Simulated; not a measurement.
# Bi (R-3m, 2 atoms in the cell): mode 6 A1g against volume, fitted and tested on a withheld row

The database entry behind the starting cell lists a temperature near 78 K, so it need not match the best structure at ambient conditions.

System: Bi (R-3m, 2 atoms in the cell), 2 Bi in the cell. From the study “Bi (R-3m, 2 atoms in the cell): zone-centre modes under pressure”.

Method: DFT LDA, scalar-relativistic, plane waves, PAW; PAW set soft_1. Settings shared by all rows: cutoff 420 eV, 12×12×12 k-mesh. These are harmonic frequencies at zero temperature: anharmonic shifts, linewidths and thermal expansion are left out. Spin-orbit coupling is left out, which can matter for the heavy elements here. The PAW files were made for PBE; the program adapts parts of them to the functional of the run, but their partial waves stay those of PBE, an approximation that was not tested in this session. Only the zone centre was solved, so an instability at another wavevector cannot show here.

Each mode is tracked from rest by its pattern, and modes that stay within 0.3 cm⁻¹ of each other stand once; shape and atoms are relaxed in each cell where symmetry leaves them free; all runs use 12×12×12 k points and Methfessel-Paxton smearing of 0.2 eV.

Computed values, one withheld:

| volume (Å³/atom) | mode 6 A1g (cm⁻¹) |
| --- | --- |
| 30.171 | 89.02 |
| 30.841 | 93.39 |
| 31.512 | 96.23 |
| 32.182 | 98.05 |
| 32.852 | 99.13 |
| 33.188 | 99.34 |
| 33.523 | ? |
| 34.193 | 100.00 |
| 34.864 | 100.58 |
| 35.534 | 101.26 |

What mode 6 A1g should the row at volume = 33.523 Å³/atom hold? Fit a suitable law to the other rows.

**Law.** A mode obeys ln ω = const − γ ln V where its Grüneisen parameter γ is constant; over this range γ drifts, so a cubic in u = ln(V/33.188) is fitted. In symbols, ln ω = c0 + c1 u + c2 u² + c3 u³, with mode 6 A1g in cm⁻¹.

**Fit.** Least squares on 9 rows gives c0 = 4.59919, c1 = 0.27122, c2 = -3.8169 and c3 = 57.176.

| volume (Å³/atom) | ln ω | computed | fit | computed − fit |
| --- | --- | --- | --- | --- |
| 30.171 | 4.4889 | 89.02 | 89.048 | -0.028 |
| 30.841 | 4.5368 | 93.39 | 93.336 | 0.054 |
| 31.512 | 4.5667 | 96.23 | 96.248 | -0.018 |
| 32.182 | 4.5855 | 98.05 | 98.058 | -0.008 |
| 32.852 | 4.5964 | 99.13 | 99.085 | 0.045 |
| 33.188 | 4.5985 | 99.34 | 99.404 | -0.064 |
| 34.193 | 4.6052 | 100.00 | 100.023 | -0.023 |
| 34.864 | 4.6110 | 100.58 | 100.497 | 0.083 |
| 35.534 | 4.6177 | 101.26 | 101.304 | -0.044 |

At u = 0 the slope gives γ = −c1 = -0.271, and γ changes by −2 c2 = 7.63 per unit of ln V.

**Prediction.** At volume = 33.523 Å³/atom, the fit gives ln ω = 4.6016, so the law predicts 99.642 cm⁻¹. The computed value is 99.58 cm⁻¹, 0.062 below the prediction (0.1 % of it). The row lies between fitted rows, so this is an interpolation.

Measured cost of this study's runs, whether or not they are used above (LDA, Bi, 2 atoms, k-mesh 12×12×12, cutoff 420 eV), all on 4 threads of Arm Neoverse V2, shared host:

| run | runs | wall time |
| --- | --- | --- |
| cell relaxation | 11 | 11 to 16 s each |
| DFPT phonons | 10 | 26 to 32 s each |

[Hosts, paths, dates, database ids (printed as entryN), source tags and the programs' standing remarks are cut or masked in the printed files.]
